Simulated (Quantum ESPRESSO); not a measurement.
# VS2: parallel and opposed starts, part 2 of 3

Wanted: the moments of VS2 and the energy of each order that was tried.

Quantum ESPRESSO 7.5; PBE; plane waves with GBRV 1.5 PBE potentials, no spin-orbit coupling.

So far, absolute magnetization (μB): step 2 (run 1 (ferro +)) 0.882.

## (3) Start 2: antiferro q=(0,1/2,1/2) +−

This order needs a doubled cell of 6 atoms. The wavevector q is in fractions of the reciprocal vectors of the crystal's primitive cell, as the cells of these inputs are built from it; moments change sign between cells as cos(2π q·R).

Input file pw.py:

```python
from ase import Atoms
from ase.calculators.espresso import Espresso, EspressoProfile

atoms = Atoms(['V', 'V', 'S', 'S', 'S', 'S'],
    cell=[[3.26966523, 0.0, 0.0],
         [-3.26966523, 5.6632263, 0.0],
         [-1.63483261, 2.83161315, 5.93307177]],
    scaled_positions=[[0.0, 0.0, 0.0],
         [0.0, 0.5, 0.0],
         [0.66666667, 0.786355, 0.76062333],
         [0.66666667, 0.286355, 0.76062333],
         [0.33333333, 0.213645, 0.23937667],
         [0.33333333, 0.713645, 0.23937667]],
    pbc=True,
    magmoms=[2.0, -2.0, 0.0, 0.0, 0.0, 0.0])
input_data = {
    'control': {'calculation': 'scf', 'prefix': 'pwscf', 'outdir': './tmp', 'disk_io': 'nowf', 'tprnfor': True, 'tstress': True},
    'system': {'ecutwfc': 40.0, 'ecutrho': 280.0, 'nbnd': 35, 'occupations': 'smearing', 'smearing': 'fd', 'degauss': 0.00367493, 'nspin': 2},
    'electrons': {'conv_thr': 1.2e-08, 'electron_maxstep': 150, 'mixing_beta': 0.3},
}
atoms.calc = Espresso(
    profile=EspressoProfile(command='mpirun -n 2 pw.x -nk 2', pseudo_dir='pseudo'),
    pseudopotentials={'V': 'v_pbe_v1.4.uspp.F.UPF', 'S': 's_pbe_v1.4.uspp.F.UPF'},
    input_data=input_data,
    kpts=(8, 4, 4),
    koffset=(0, 0, 0))
atoms.get_potential_energy()
energy = atoms.calc.results['free_energy']
print(f'free energy: {energy:.6f} eV')
print('site moments (muB):', atoms.get_magnetic_moments().round(3))
```

Input file espresso.pwi:

```
&CONTROL
   calculation      = 'scf'
   tstress          = .true.
   tprnfor          = .true.
   outdir           = './tmp'
   prefix           = 'pwscf'
   disk_io          = 'nowf'
   pseudo_dir       = 'pseudo'
/
&SYSTEM
   nbnd             = 35
   ecutwfc          = 40.0
   ecutrho          = 280.0
   occupations      = 'smearing'
   degauss          = 0.00367493
   smearing         = 'fd'
   nspin            = 2
   starting_magnetization(1) = 2.0
   starting_magnetization(2) = -2.0
   starting_magnetization(3) = 0.0
   ntyp             = 3
   nat              = 6
   ibrav            = 0
/
&ELECTRONS
   electron_maxstep = 150
   conv_thr         = 1.2e-08
   mixing_beta      = 0.3
/
&IONS
/
&CELL
/
&FCP
/
&RISM
/
ATOMIC_SPECIES
V  50.9415 v_pbe_v1.4.uspp.F.UPF
V1 50.9415 v_pbe_v1.4.uspp.F.UPF
S  32.06 s_pbe_v1.4.uspp.F.UPF

K_POINTS automatic
8 4 4  0 0 0

CELL_PARAMETERS angstrom
3.26966523000000 0.00000000000000 0.00000000000000
-3.26966523000000 5.66322630000000 0.00000000000000
-1.63483261000000 2.83161315000000 5.93307177000000

ATOMIC_POSITIONS angstrom
V  0.0000000000 0.0000000000 0.0000000000  
V1 -1.6348326150 2.8316131500 0.0000000000  
S  -1.6348325948 6.6070973406 4.5128328068  
S  0.0000000202 3.7754841906 4.5128328068  
S  -0.0000000152 1.8877421094 1.4202389632  
S  -1.6348326302 4.7193552594 1.4202389632
```

Run with:

```bash
OMP_NUM_THREADS=1 python3 pw.py > pw.log
```

What it wrote:

```text
[banner, memory and clock lines left out]
free energy: -5264.265517 eV
site moments (muB): [ 0.004 -0.003  0.    -0.     0.    -0.   ]

--- espresso.pwo ---
Program PWSCF v.7.5 starts

Warning: card &CELL ignored
Warning: card &FCP ignored
Warning: card &RISM ignored

     Message from routine setup:
     using ibrav=0 with symmetry is DISCOURAGED, use correct ibrav instead

     bravais-lattice index     =            0
     lattice parameter (alat)  =       6.1788  a.u.
     unit-cell volume          =     741.3843 (a.u.)^3
     number of atoms/cell      =            6
     number of atomic types    =            3
     number of electrons       =        50.00
     number of Kohn-Sham states=           35
     kinetic-energy cutoff     =      40.0000  Ry
     charge density cutoff     =     280.0000  Ry
     scf convergence threshold =      1.2E-08
     mixing beta               =       0.3000
     number of iterations used =            8  plain     mixing
     Exchange-correlation=  SLA  PW   PBX  PBC
                           (   1   4   3   4   0   0   0)

     celldm(1)=   6.178772  celldm(2)=   0.000000  celldm(3)=   0.000000
     celldm(4)=   0.000000  celldm(5)=   0.000000  celldm(6)=   0.000000

     crystal axes: (cart. coord. in units of alat)
               a(1) = (   1.000000   0.000000   0.000000 )
               a(2) = (  -1.000000   1.732051   0.000000 )
               a(3) = (  -0.500000   0.866025   1.814581 )

     reciprocal axes: (cart. coord. in units 2 pi/alat)
               b(1) = (  1.000000  0.577350 -0.000000 )
               b(2) = (  0.000000  0.577350 -0.275546 )
               b(3) = (  0.000000 -0.000000  0.551091 )

     PseudoPot. # 1 for V  read from file:
     v_pbe_v1.4.uspp.F.UPF
     Pseudo is Ultrasoft + core correction, Zval = 13.0

     PseudoPot. # 2 for V  read from file:
     v_pbe_v1.4.uspp.F.UPF
     Pseudo is Ultrasoft + core correction, Zval = 13.0

     PseudoPot. # 3 for S  read from file:
     s_pbe_v1.4.uspp.F.UPF
     Pseudo is Ultrasoft + core correction, Zval =  6.0

     atomic species   valence    mass     pseudopotential
     V                13.00    50.94150     V ( 1.00)
     V1               13.00    50.94150     V ( 1.00)
     S                 6.00    32.06000     S ( 1.00)

     Starting magnetic structure
     atomic species   magnetization
     V               0.154
     V1             -0.154
     S               0.000

      4 Sym. Ops., with inversion, found

   Cartesian axes

     site n.     atom                  positions (alat units)
         1        V      tau(   1) = (   0.0000000   0.0000000   0.0000000  )
         2        V1     tau(   2) = (  -0.5000000   0.8660254   0.0000000  )
         3        S      tau(   3) = (  -0.5000000   2.0207259   1.3802125  )
         4        S      tau(   4) = (   0.0000000   1.1547005   1.3802125  )
         5        S      tau(   5) = (  -0.0000000   0.5773503   0.4343683  )
         6        S      tau(   6) = (  -0.5000000   1.4433757   0.4343683  )

     number of k points=    56  Fermi-Dirac smearing, width (Ry)=  0.0037
                       cart. coord. in units 2pi/alat
        k(    1) = (   0.0000000   0.0000000   0.0000000), wk =   0.0078125
        k(    2) = (   0.0000000   0.0000000   0.1377729), wk =   0.0156250
        k(    3) = (   0.0000000   0.0000000  -0.2755457), wk =   0.0078125
        k(    4) = (   0.0000000   0.1443376  -0.0688864), wk =   0.0156250
        k(    5) = (   0.0000000   0.1443376  -0.3444322), wk =   0.0156250
        [... 51 further k-points ...]

     Dense  grid:    58687 G-vectors     FFT dimensions: (  36,  72,  72)

     Smooth grid:    25329 G-vectors     FFT dimensions: (  25,  50,  54)

     Check: negative core charge=   -0.000001
     Generating pointlists ...
     new r_m :   0.2980 (alat units)  1.8415 (a.u.) for type    1
     new r_m :   0.2980 (alat units)  1.8415 (a.u.) for type    2
     new r_m :   0.2980 (alat units)  1.8415 (a.u.) for type    3

     Initial potential from superposition of free atoms

     starting charge      49.9974, renormalised to      50.0000

     negative rho (up, down):  8.746E-04 8.746E-04
     Starting wfcs are   36 randomized atomic wfcs

     Self-consistent Calculation

     iteration #  1     ecut=    40.00 Ry     beta= 0.30
     Davidson diagonalization with overlap
     ethr =  1.00E-02,  avg # of iterations =  5.0

     Threshold (ethr) on eigenvalues was too large:
     Diagonalizing with lowered threshold

     Davidson diagonalization with overlap
     ethr =  6.00E-04,  avg # of iterations =  1.8

     negative rho (up, down):  9.812E-04 9.812E-04

     total energy              =    -386.84447779 Ry
     estimated scf accuracy    <       0.33514475 Ry

     total magnetization       =    -0.00 Bohr mag/cell
     absolute magnetization    =     2.22 Bohr mag/cell

     iteration #  2     ecut=    40.00 Ry     beta= 0.30
     Davidson diagonalization with overlap
     ethr =  6.70E-04,  avg # of iterations =  3.1

     negative rho (up, down):  9.620E-04 9.620E-04

     total energy              =    -386.83981808 Ry
     estimated scf accuracy    <       0.38553894 Ry

     total magnetization       =     0.00 Bohr mag/cell
     absolute magnetization    =     2.66 Bohr mag/cell

     [... further iterations left out ...]

     iteration # 28     ecut=    40.00 Ry     beta= 0.30
     Davidson diagonalization with overlap
     ethr =  1.22E-10,  avg # of iterations =  2.1

     negative rho (up, down):  1.070E-03 1.070E-03

     total energy              =    -386.91641272 Ry
     estimated scf accuracy    <       0.00000002 Ry

     total magnetization       =     0.00 Bohr mag/cell
     absolute magnetization    =     0.01 Bohr mag/cell

     iteration # 29     ecut=    40.00 Ry     beta= 0.30
     Davidson diagonalization with overlap
     ethr =  3.43E-11,  avg # of iterations =  3.6

     negative rho (up, down):  1.070E-03 1.070E-03

     Magnetic moment per site  (integrated on atomic sphere of radius R)
     atom   1 (R=0.298)  charge= 10.6743  magn=  0.0035
     atom   2 (R=0.298)  charge= 10.6743  magn= -0.0033
     atom   3 (R=0.298)  charge=  3.9789  magn=  0.0000
     atom   4 (R=0.298)  charge=  3.9789  magn= -0.0001
     atom   5 (R=0.298)  charge=  3.9789  magn=  0.0000
     atom   6 (R=0.298)  charge=  3.9789  magn= -0.0001

     End of self-consistent calculation

     Number of k-points >= 100: set verbosity='high' to print the bands.

     the Fermi energy is     8.2942 ev

!    total energy              =    -386.91641282 Ry
     estimated scf accuracy    <          6.2E-09 Ry
     smearing contrib. (-TS)   =      -0.00424035 Ry
     internal energy E=F+TS    =    -386.91217248 Ry

     The total energy is F=E-TS. E is the sum of the following terms:
     one-electron contribution =    -231.31277117 Ry
     hartree contribution      =     132.74684709 Ry
     xc contribution           =     -72.91037191 Ry
     ewald contribution        =    -215.43587648 Ry

     total magnetization       =     0.00 Bohr mag/cell
     absolute magnetization    =     0.01 Bohr mag/cell

     convergence has been achieved in  29 iterations

     negative rho (up, down):  1.070E-03 1.070E-03

     Forces acting on atoms (cartesian axes, Ry/au):

     atom    1 type  1   force =     0.00000000    0.00000000   -0.00000000
     atom    2 type  2   force =     0.00000000    0.00000000   -0.00000000
     atom    3 type  3   force =     0.00000000   -0.00001053   -0.00601493
     atom    4 type  3   force =     0.00000000   -0.00001302   -0.00601414
     atom    5 type  3   force =     0.00000000    0.00001053    0.00601493
     atom    6 type  3   force =     0.00000000    0.00001302    0.00601414

     Total force =     0.012029     Total SCF correction =     0.000048

     Computing stress (Cartesian axis) and pressure

     negative rho (up, down):  1.070E-03 1.070E-03
          total   stress  (Ry/bohr**3)                   (kbar)     P=      -17.19
  -0.00024262  -0.00000000   0.00000000          -35.69       -0.00        0.00
   0.00000000  -0.00024295   0.00000026            0.00      -35.74        0.04
   0.00000000   0.00000026   0.00013491            0.00        0.04       19.85
```

The job ended after 6.7 min (2 MPI ranks of Arm Neoverse V1, shared host; peak memory 0.63 GiB).

Spin moment in the atom's sphere by atom:

```
atom  spin moment in the atom's sphere (μB)
  V1                                 0.0035
  V2                                -0.0033
  S3                                 0.0000
  S4                                -0.0001
  S5                                 0.0000
  S6                                -0.0001
```

This step gave:

```
smearing term TS       : 0.05769 eV
pressure               : -1.719 GPa
magnetization          : 0 μB
absolute magnetization : 0.009 μB
final state            : non-magnetic
```

## (4) Run 3 (antiferro q=(0,0,1/2) +−)

The cell is doubled to 6 atoms to hold this order.

Edit pw.py of step 3 so:

```diff
@@ -5,10 +5,10 @@
     cell=[[3.26966523, 0.0, 0.0],
-         [-3.26966523, 5.6632263, 0.0],
-         [-1.63483261, 2.83161315, 5.93307177]],
+         [-1.63483261, 2.83161315, 0.0],
+         [0.0, 0.0, 11.86614354]],
     scaled_positions=[[0.0, 0.0, 0.0],
-         [0.0, 0.5, 0.0],
-         [0.66666667, 0.786355, 0.76062333],
-         [0.66666667, 0.286355, 0.76062333],
-         [0.33333333, 0.213645, 0.23937667],
-         [0.33333333, 0.713645, 0.23937667]],
+         [0.0, 0.0, 0.5],
+         [0.66666667, 0.33333333, 0.38031166],
+         [0.66666667, 0.33333333, 0.88031166],
+         [0.33333333, 0.66666667, 0.11968834],
+         [0.33333333, 0.66666667, 0.61968834]],
     pbc=True,
@@ -24,3 +24,3 @@
     input_data=input_data,
-    kpts=(8, 4, 4),
+    kpts=(8, 8, 2),
     koffset=(0, 0, 0))
```

Run with:

```bash
OMP_NUM_THREADS=1 python3 pw.py > pw.log
```

What it wrote:

```text
     [... lines left out ...]
free energy: -5264.314471 eV
site moments (muB): [ 0.576 -0.576  0.031 -0.031 -0.031  0.031]
--- espresso.pwo ---
Program PWSCF v.7.5 starts
     [... lines left out ...]
     number of atoms/cell      =            6
     [... lines left out ...]
     number of electrons       =        50.00
     number of Kohn-Sham states=           35
     kinetic-energy cutoff     =      40.0000  Ry
     charge density cutoff     =     280.0000  Ry
     scf convergence threshold =      1.2E-08
     [... lines left out ...]
     12 Sym. Ops., with inversion, found
     [... lines left out ...]
     number of k points=    20  Fermi-Dirac smearing, width (Ry)=  0.0037
     [... lines left out ...]
     iteration # 18     ecut=    40.00 Ry     beta= 0.30
     [... lines left out ...]
     Magnetic moment per site  (integrated on atomic sphere of radius R)
     atom   1 (R=0.298)  charge= 10.6758  magn=  0.5760
     atom   2 (R=0.298)  charge= 10.6758  magn= -0.5758
     atom   3 (R=0.298)  charge=  3.9819  magn=  0.0312
     atom   4 (R=0.298)  charge=  3.9819  magn= -0.0313
     atom   5 (R=0.298)  charge=  3.9819  magn= -0.0313
     atom   6 (R=0.298)  charge=  3.9819  magn=  0.0312
     [... lines left out ...]
     the Fermi energy is     8.3291 ev
!    total energy              =    -386.92001087 Ry
     estimated scf accuracy    <          4.2E-09 Ry
     smearing contrib. (-TS)   =      -0.00158016 Ry
     [... lines left out ...]
     total magnetization       =     0.00 Bohr mag/cell
     absolute magnetization    =     1.63 Bohr mag/cell
     convergence has been achieved in  18 iterations
     [... lines left out ...]
     Total force =     0.012878     Total SCF correction =     0.000077
     [... lines left out ...]
          total   stress  (Ry/bohr**3)                   (kbar)     P=      -10.37
     [... lines left out ...]
```

Elapsed: 89 s, on 2 MPI ranks; peak memory 0.5 GiB.

Spin moment in the atom's sphere by atom:

```
atom  spin moment in the atom's sphere (μB)
  V1                                  0.576
  V2                                 -0.576
  S3                                  0.031
  S4                                 -0.031
  S5                                 -0.031
  S6                                  0.031
```

Read from the output:

- smearing term TS: 0.02150 eV
- pressure: -1.037 GPa
- magnetization: 0 μB
- absolute magnetization: 1.628 μB
- final state: antiferromagnetic

[end of part 2 of 3]

[Logs and program files are shortened in this print: banners, set-up blocks, solver, clock and traceback lines can be left out without a mark of their own.]

[Logs are printed without paths, hosts, clocks, repeated set-up lines and the standing remarks that a program may print on its own settings, such as how far it seeks lower states.]

[Hosts, paths, dates, database ids (printed as entryN), source tags and the programs' standing remarks are cut or masked in the printed files.]

[Where a cell is said to come from a database of computed structures, the database is the Materials Project.]
